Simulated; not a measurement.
# GaN (P6_3mc): C_N, q = −1

Wanted: the geometry of C_N at charge −1 in GaN (P6_3mc), and the states that it brings. We take a cell of 72 host atoms with 1 N taken out and 1 C put in.

Program: an electronic-structure code. Level of theory: plane-wave PAW DFT, PBEsol; relaxation of all atoms of a supercell at fixed charge in a uniform background; PAW set soft_1. Results are calculated unless marked as measured.

## Step 1: The structure

The cell holds 72 atoms: 36 Ga, 35 N and 1 C. Cell: a = 9.549 Å, b = 9.549 Å, c = 10.371 Å, α = 90.0°, β = 90.0°, γ = 120.0°. It derives from GaN (space group P6_3mc). Nearest the centre at fractional (0.556, 0.444, 0.438): C35 at 0.00 Å, Ga58 at 1.95 Å, Ga26 at 1.95 Å, Ga34 at 1.95 Å, Ga33 at 1.95 Å, N28 at 3.18 Å, N64 at 3.18 Å, N60 at 3.18 Å. The cell carries charge −1.

Structure file:

```xyz
72
Lattice="9.5486 0.0000 0.0000 -4.7743 8.2693 0.0000 0.0000 0.0000 10.3709" Properties=species:S:1:pos:R:3 pbc="T T T"
Ga    1.5914    0.9188    2.5885
Ga    0.0000    1.8376    5.1812
N     1.5914    0.9188    4.5415
N     0.0000    1.8376    1.9488
Ga    1.5914    0.9188    7.7739
Ga    0.0000    1.8376   10.3667
N     1.5914    0.9188    9.7270
N     0.0000    1.8376    7.1343
Ga    0.0000    3.6752    2.5885
Ga   -1.5915    4.5941    5.1812
N     0.0000    3.6752    4.5415
N    -1.5915    4.5941    1.9488
Ga    0.0000    3.6752    7.7739
Ga   -1.5915    4.5941   10.3667
N     0.0000    3.6752    9.7270
N    -1.5915    4.5941    7.1343
Ga   -1.5915    6.4317    2.5885
Ga   -3.1829    7.3505    5.1812
N    -1.5915    6.4317    4.5415
N    -3.1829    7.3505    1.9488
Ga   -1.5915    6.4317    7.7739
Ga   -3.1829    7.3505   10.3667
N    -1.5915    6.4317    9.7270
N    -3.1829    7.3505    7.1343
Ga    4.7743    0.9188    2.5885
Ga    3.1828    1.8376    5.1812
N     4.7743    0.9188    4.5415
N     3.1828    1.8376    1.9488
Ga    4.7743    0.9188    7.7739
Ga    3.1828    1.8376   10.3667
N     4.7743    0.9188    9.7270
N     3.1828    1.8376    7.1343
Ga    3.1829    3.6752    2.5885
Ga    1.5914    4.5941    5.1812
C     3.1829    3.6752    4.5415
N     1.5914    4.5941    1.9488
Ga    3.1829    3.6752    7.7739
Ga    1.5914    4.5941   10.3667
N     3.1829    3.6752    9.7270
N     1.5914    4.5941    7.1343
Ga    1.5915    6.4317    2.5885
Ga    0.0000    7.3505    5.1812
N     1.5915    6.4317    4.5415
N     0.0000    7.3505    1.9488
Ga    1.5915    6.4317    7.7739
Ga    0.0000    7.3505   10.3667
N     1.5915    6.4317    9.7270
N     0.0000    7.3505    7.1343
Ga    7.9572    0.9188    2.5885
Ga    6.3658    1.8376    5.1812
N     7.9572    0.9188    4.5415
N     6.3658    1.8376    1.9488
Ga    7.9572    0.9188    7.7739
Ga    6.3658    1.8376   10.3667
N     7.9572    0.9188    9.7270
N     6.3658    1.8376    7.1343
Ga    6.3658    3.6752    2.5885
Ga    4.7743    4.5941    5.1812
N     6.3658    3.6752    4.5415
N     4.7743    4.5941    1.9488
Ga    6.3658    3.6752    7.7739
Ga    4.7743    4.5941   10.3667
N     6.3658    3.6752    9.7270
N     4.7743    4.5941    7.1343
Ga    4.7743    6.4317    2.5885
Ga    3.1829    7.3505    5.1812
N     4.7743    6.4317    4.5415
N     3.1829    7.3505    1.9488
Ga    4.7743    6.4317    7.7739
Ga    3.1829    7.3505   10.3667
N     4.7743    6.4317    9.7270
N     3.1829    7.3505    7.1343
```

Known beforehand: the electronic dielectric constant, (5.83, 5.83, 6.02), and the static one, (10.10, 10.10, 11.18), computed on the host (DFPT, PBEsol).

The cell's shortest repeat is 9.5 Å.

## Step 2: Relaxing the atoms, PBEsol

Random displacements of about 0.04 Å break the site symmetry at the start, so that the relaxation can reach a distorted minimum if there is one. Forces are taken at one point at (¼, ¼, ¼). The cell holds 1 electron more than the neutral one, with a uniform background that keeps it neutral on the whole.

qm1.relax/input.yaml

```yaml
crystal:
  lattice:
    - [3.18286191, 0.0, 0.0]
    - [-1.59143095, 2.75643927, 0.0]
    - [0.0, 0.0, 5.18546213]
  atoms:
    - { symbol: Ga, position: [0.666667, 0.333333, 0.499179] }
    - { symbol: Ga, position: [0.333333, 0.666667, 0.999179] }
    - { symbol: "N", position: [0.666667, 0.333333, 0.875821] }
    - { symbol: "N", position: [0.333333, 0.666667, 0.375821] }
  supercell: [3, 3, 2]
  defects: [{ substitution: { at: 34, symbol: C } }]
total_charge: -1
basis:
  ecutwfc: 420
  xc_grid: 2
hamiltonian:
  xc: pbesol
  pseudopotentials: { kind: paw, paw: { folder: soft_1 }, xc_functional: pbe }
kpoints:
  mp_grid: { grid: [1, 1, 1], shift: [0.25, 0.25, 0.25] }
scf:
  occupations: { method: fixed }
  max_iter: 60
output:
  forces: true
  charged_corrections:
    epsilon: [5.83, 5.83, 6.02]
    static_epsilon: [10.1, 10.1, 11.18]
    defect_position: [0.555556, 0.444444, 0.43791]
relax:
  f_tol: 0.015
  max_steps: 60
  random_displacement: { amplitude: 0.04, seed: 5340 }
checkpoint:
  write: "../qm1.relax.run"
  compress: false
  write_wavefunctions: true
  write_every: 100000
```

Command:

```
$ dft run input.yaml --threads 32 --pin off --max-ram 84787MiB --backend cuda --events-out ev --progress --plain --runs-dir out --max-vram 78GiB
```

Numbers of over 12 decimals in the logs are rounded to 6 here.

What it wrote:

```text
[... repeated set-up lines and file paths are left out, and long positions are rounded to six places ...]
Engine: dft, aarch64-unknown-linux-gnu
Pseudopotentials: kind: paw
Pseudopotential: Ga, paw, valence charge 13, recommended cutoff 420 eV (normal), soft_1/Ga.paw
Pseudopotential: N, paw, valence charge 5, recommended cutoff 420 eV (normal), soft_1/N.paw
Pseudopotential: C, paw, valence charge 4, recommended cutoff 420 eV (normal), soft_1/C.paw
Functional definition: PBEsol
  exchange = pbesol_x
  correlation = pbesol_c
[...]
Crystal: 72 atoms, lattice volume = 818.891 Å³
Basis set: ecut = 420 eV, 15995 PW (Γ), exchange–correlation on 128×128×144 points (8 copies of the dense FFT grid, shifted against one another)
Bands: 396, of which v1, the nominal top of the filled ones, is band 324 counted from 1 (323 counted from 0)
Symmetry: 1 space group operations
k-points: 1
Non-local potential: Ga, projectors of the file, l = 0: 2, l = 1: 2, l = 2: 3, l = 3: 1
Non-local potential: N, projectors of the file, l = 0: 2, l = 1: 2, l = 2: 1
Non-local potential: C, projectors of the file, l = 0: 2, l = 1: 2, l = 2: 1
PAW form: soft (Blöchl's): semilocal exchange-correlation on the pseudo side does not see the compensation charge
PAW frozen core: Ga, regenerated for the run's functional, and the local potential with it (the file was generated under x = pbe(κ = 0.804, μ = 0.219515), c = pbe(β = 0.066725))
PAW frozen core: N, regenerated for the run's functional, and the local potential with it (the file was generated under x = pbe(κ = 0.804, μ = 0.219515), c = pbe(β = 0.066725))
PAW frozen core: C, regenerated for the run's functional, and the local potential with it (the file was generated under x = pbe(κ = 0.804, μ = 0.219515), c = pbe(β = 0.066725))
PAW one-centre angular grid: Ga, 590 points (default); XC on 64 Gauss nodes
PAW one-centre angular grid: N, 110 points (default); XC on 64 Gauss nodes
PAW one-centre angular grid: C, 110 points (default); XC on 64 Gauss nodes
Initial density: superposition of atomic densities (chi_scale 0.1, normalization cell, long waves kept (reshape's long-wave potential 0.17 eV rms))
Initial wavefunctions: pseudopotential atomic-orbital guess
[...]
Functional: x = pbesol(κ = 0.804, μ = 0.123457), c = pbesol(β = 0.046)
SCF iter   1: F=—  HF=-148299.355217 eV  |Δ(HF+E_count)|=         —  Δρ=1.01e-1  dr2=8.20e1  Hψ=1026
preconditioner: auto → Resta (q_TF=auto, 2.624 Å⁻¹)  ε∞=4.9  [insulator: Δε(μ)=4.160 eV  Ē_g=16.693 eV  n_scr=236 (ndim 8)  ℏωp=33.0 eV  f_vac=0.000  ε∞_Penn≈4.9]
SCF iter   2: F=—  HF=-148279.952220 eV  |Δ(HF+E_count)|=    1.94e1  Δρ=4.42e-2  dr2=1.00e1  Hψ=759
[...]
SCF iter  10: F=-148277.769932 eV  HF=-148277.769933 eV  |Δ(HF+E_count)|=   2.64e-6  Δρ=9.72e-6  dr2=7.67e-7  Hψ=1346
SCF 1 converged in 10 iterations: F = -148277.769932 eV  dr2 = 7.67e-7
  greatest PAW one-centre occupation: 0.996 electrons in one spin orbital (limit 2), on the Ga atom at site 0 (counted from 0), in its partial waves of l = 2
relax step   1: F+E_penalty+E_count = -148277.76993221 eV  Δ(F+E_penalty+E_count) = +0.000e0 eV  max|allowed force component| = 1.504e0 eV/Å  Δτ_max = 0.0000 Å  (10 SCF iters, dr2 threshold 5.63e-6 eV, accepted)
[... the SCF cycles and remarks between the steps are left out from here to the last step ...]
relax step   2: F+E_penalty+E_count = -148278.72986517 eV  Δ(F+E_penalty+E_count) = -9.599e-1 eV  max|allowed force component| = 7.235e-1 eV/Å  Δτ_max = 0.0476 Å  (6 SCF iters, dr2 threshold 1.00e-4 eV, accepted)
relax step   3: F+E_penalty+E_count = -148279.06257243 eV  Δ(F+E_penalty+E_count) = -3.327e-1 eV  max|allowed force component| = 4.301e-2 eV/Å  Δτ_max = 0.0368 Å  (5 SCF iters, dr2 threshold 3.27e-5 eV, accepted)
[...]
SCF iter   1: F=—  HF=-148279.061189 eV  |Δ(HF+E_count)|=         —  Δρ=3.59e-4  dr2=5.28e-4  Hψ=895
[...]
SCF iter   2: F=—  HF=-148279.061074 eV  |Δ(HF+E_count)|=   1.16e-4  Δρ=1.82e-4  dr2=1.38e-4  Hψ=432
SCF iter   3: F=—  HF=-148279.061041 eV  |Δ(HF+E_count)|=   3.22e-5  Δρ=4.41e-5  dr2=1.45e-5  Hψ=608
SCF iter   4: F=—  HF=-148279.063627 eV  |Δ(HF+E_count)|=   2.59e-3  Δρ=1.40e-5  dr2=1.74e-6  Hψ=653
SCF iter   5: F=—  HF=-148279.063627 eV  |Δ(HF+E_count)|=   9.01e-8  Δρ=6.63e-6  dr2=3.60e-7  Hψ=650
SCF iter   6: F=-148279.063627 eV  HF=-148279.063627 eV  |Δ(HF+E_count)|=   1.42e-7  Δρ=1.55e-6  dr2=2.20e-8  Hψ=1363
SCF 4 converged in 6 iterations: F = -148279.063627 eV  dr2 = 2.20e-8
relax step   4: F+E_penalty+E_count = -148279.06362693 eV  Δ(F+E_penalty+E_count) = -1.055e-3 eV  max|allowed force component| = 9.291e-3 eV/Å  Δτ_max = 0.0032 Å  (6 SCF iters, accepted)
[...]
NSCF: frozen V_eff on 1 k-points
the band table was solved once a step of the walk had ended and its energy, with any forces and stress, was formed, with the checks that follow a solve (1880 applications of the Hamiltonian). They found nothing against the state; [...]
SCF converged after 6 iterations
Free energy (F): -148279.063627 eV
Harris-Foulkes:  -148279.063627 eV  (|F-HF|=4.80e-9)
Internal energy: -148279.063627 eV  (E = F + TS)
E sigma→0 (E₀):  -148279.063627 eV
Fermi energy:    9.693824 eV
--- Per-component energies (eV) ---
  E_band       = -237.847865
  E_kinetic    = 8631.322763
  E_local      = -50792.529745  (includes V_loc(G=0)·N_el)
  E_nonlocal   = -1950.096620
  E_hartree    = 32122.138088
  E_xc         = -4369.892873
  E_vxc        = -4705.461040  (∫ρ·V_xc dr)
  E_paw        = -74850.299211  (= ΣΔE_a)
  E_vpaw       = -15665.388666  (= ΣTr[D̂ρ^β])
  E_aug_tail   = 0.024586  (compensation charges beyond the density's cutoff)
  E_ewald      = -57101.802422
  E_core_change = 32.071807  (= ΣΔE_core)
  E_smearing   = -0.000000  (= −TS)
  E_closure    = 0.000000  (closes the sum)
  E_deformation_potential = -18.107939  (in the stress; not in F)
  Σ components = -148279.063627   (vs F -148279.063627, Δ=0.00e0)
--- Forces (eV/Å), atoms counted from 1 ---
  atom   1  Ga     0.00100037     0.00041157     0.00350321
  atom   2  Ga     0.00391722    -0.00383219    -0.00649076
  [... 4 atoms left out ...]
  [... 66 more lines of this table ...]
  max |Σ_I F_I| component: 9.25e-5 eV/Å
--- Charged-cell corrections in eV (Makov–Payne, q = -1.000 e, ε = [10.100, 10.100, 11.180]) ---
  F (periodic)     = -148279.063627  (uncorrected; the corrections below are reported, never added to it)
  E_corr1          = +0.209922  (monopole, q²α_M/2ε̄L, of the cell on which ε is isotropic)
  F Makov-Payne    = -148278.853705  (F + E_corr1; no measured alignment; for a localised charge, not one spread in a band: unchecked)
  no potential alignment in this run, which stands beside a crystal: run the host's input off dft write-host-input, and read the two finished runs by dft place-levels (neither reads a slab, a wire or a sheet, whose cell leaves a vacuum)
--- Band table (eV) ---
  k-point 0: bands = ["-6.1975", "-6.0055", "-5.9542", "-5.8986", "-5.7619", "-5.6952", "-5.6244", "-5.6107", "-5.5963", "-5.5357", [... rest cut ...]
--- Relaxed structure (4 steps of the walk, 4 accepted, 0 SCFs on fresh bases) ---
  F+E_penalty+E_count = -148279.06362693 eV   max|allowed force component| = 9.291e-3 eV/Å
  atoms:
    - { symbol: Ga, position: [0.223001, 0.111395, 0.250861] }
    - { symbol: Ga, position: [0.111386, 0.222930, 0.499188] }
    [... 4 atoms left out ...]
  [... 66 more lines of this table ...]
```

It took 3.7 s on 1 × NVIDIA GB200 with 32 threads of Arm Neoverse V2, shared host; peak memory 1.4 GiB.

Step by step:

| step | energy less that of the first step (eV) | largest force component (eV/Å) |
| --- | --- | --- |
| 1 | 0.0000 | 1.5036 |
| 2 | -0.9599 | 0.7235 |
| 3 | -1.2926 | 0.0430 |
| 4 | -1.2937 | 0.0093 |

The atoms that moved most (Å, from the sites as typed, ahead of the random displacement, the mean shift of all atoms taken out):

| atom | dx | dy | dz | length |
| --- | --- | --- | --- | --- |
| N60 | 0.012 | 0.003 | -0.033 | 0.035 |
| N28 | 0.004 | -0.013 | -0.032 | 0.035 |
| N36 | -0.006 | 0.004 | -0.032 | 0.033 |
| N32 | 0.003 | -0.020 | 0.022 | 0.030 |
| N64 | 0.018 | 0.007 | 0.022 | 0.029 |
| Ga37 | 0.002 | -0.001 | -0.028 | 0.028 |
| Ga58 | -0.025 | -0.013 | -0.005 | 0.028 |
| Ga26 | -0.001 | 0.027 | -0.004 | 0.027 |

The largest force component ends at 0.0093 eV/Å, within the tolerance of 0.015 eV/Å. The energy fell by 1.29 eV, counted from the randomly displaced start.

Neighbours of C35 at the end:

| atom | distance (Å) |
| --- | --- |
| Ga34 | 1.920 |
| Ga26 | 1.921 |
| Ga58 | 1.922 |
| Ga33 | 1.930 |
| N3 | 3.198 |
| N67 | 3.199 |
| N11 | 3.199 |
| N43 | 3.200 |
| N40 | 3.201 |
| N27 | 3.203 |
| N59 | 3.204 |
| Ga37 | 3.204 |
| N36 | 3.205 |
| N64 | 3.209 |
| N32 | 3.209 |
| N28 | 3.213 |

## Step 3: A series in k-points

qm1.kg/input.yaml

```yaml
crystal:
  checkpoint: "../qm1.relax.run"
  host: checkpoint
total_charge: -1
basis:
  ecutwfc: 420
  xc_grid: 2
hamiltonian:
  xc: pbesol
  pseudopotentials: { kind: paw, paw: { folder: soft_1 }, xc_functional: pbe }
kpoints:
  mp_grid: { grid: [1, 1, 1] }
scf:
  occupations: { method: fixed }
  max_iter: 60
output:
  forces: true
  charged_corrections:
    epsilon: [5.83, 5.83, 6.02]
    static_epsilon: [10.1, 10.1, 11.18]
    defect_position: [0.555556, 0.444444, 0.43791]
  eigenvalues: true
checkpoint:
  read: "../qm1.relax.run"
  write: "../qm1.kg.run"
  compress: false
  write_wavefunctions: false
  write_every: 100000
```

Single points on the same structure, on 1 × NVIDIA GB200 with 32 threads of Arm Neoverse V2, shared host:

| setting | threads | energy less the last (eV) | largest force (eV/Å) | SCF cycles | time | peak memory (GiB) |
| --- | --- | --- | --- | --- | --- | --- |
| 1x1x1 Gamma-centred | 32 | 5.7093 | 0.092 | 9 | 1.4 s | 1.2 |
| 1x1x1 shifted 0.25 0.25 0.25 | 32 | -1.7827 | 0.009 | 2 | 1.5 s | 1.4 |
| 2x2x2 Gamma-centred | 32 | 0.0903 | 0.038 | 8 | 2.1 s | 1.3 |
| 2x2x2 shifted 0.5 0.5 0.5 | 32 | -0.0288 | 0.042 | 8 | 1.9 s | 1.4 |
| 3x3x3 Gamma-centred | 32 | 0.0036 | 0.038 | 8 | 3.2 s | 1.6 |
| 4x4x4 shifted 0.5 0.5 0.5 | 32 | 0.0000 | 0.038 | 8 | 5.8 s | 2.2 |

## Step 4: Results

```json
{
 "charge": "−1",
 "total moment": "none, the run has no spin polarisation",
 "energy gained in the first finished relaxation of this state as set up": "1.29 eV, from the randomly displaced start",
 "largest displacement from the ideal sites": "0.04 Å",
 "neighbours of C35": "Ga 1.92, Ga 1.92, Ga 1.92, Ga 1.93, N 3.20, N 3.20, N 3.20, N 3.20, N 3.20, N 3.20, N 3.20, Ga 3.20, N 3.20, N 3.21 Å",
 "move of C35 off its site": "0.01 Å"
}
```

What this shows: At charge −1 the cell relaxes by 1.29 eV from its start (a figure that depends in part on that start) in its first finished relaxation; after the last one (PBEsol) atoms stand up to 0.04 Å from the ideal sites. The energy fell by 1.294 eV from the randomly displaced start; against the sites as typed, N60 ends farthest off, by 0.04 Å, once the mean shift is taken out. The character of the states at the filling edge was not obtained, because no run with that analysis finished for this charge. Limits: one k-point off the zone centre stands for the whole zone; PBEsol makes the gap too small and tends to spread out bound carriers.

[Logs are printed without paths, hosts, clocks, repeated set-up lines and the standing remarks that a program may print on its own settings, such as how far it seeks lower states.]

[Hosts, paths, dates, database ids (printed as entryN), source tags and the programs' standing remarks are cut or masked in the printed files.]

[A defect's name tells the site on which it was built; relaxed atoms can leave that site.]

[For some hosts the program warned that the k-mesh of the response run may be too coarse for force constants and the static dielectric constant; such warnings are not shown here.]
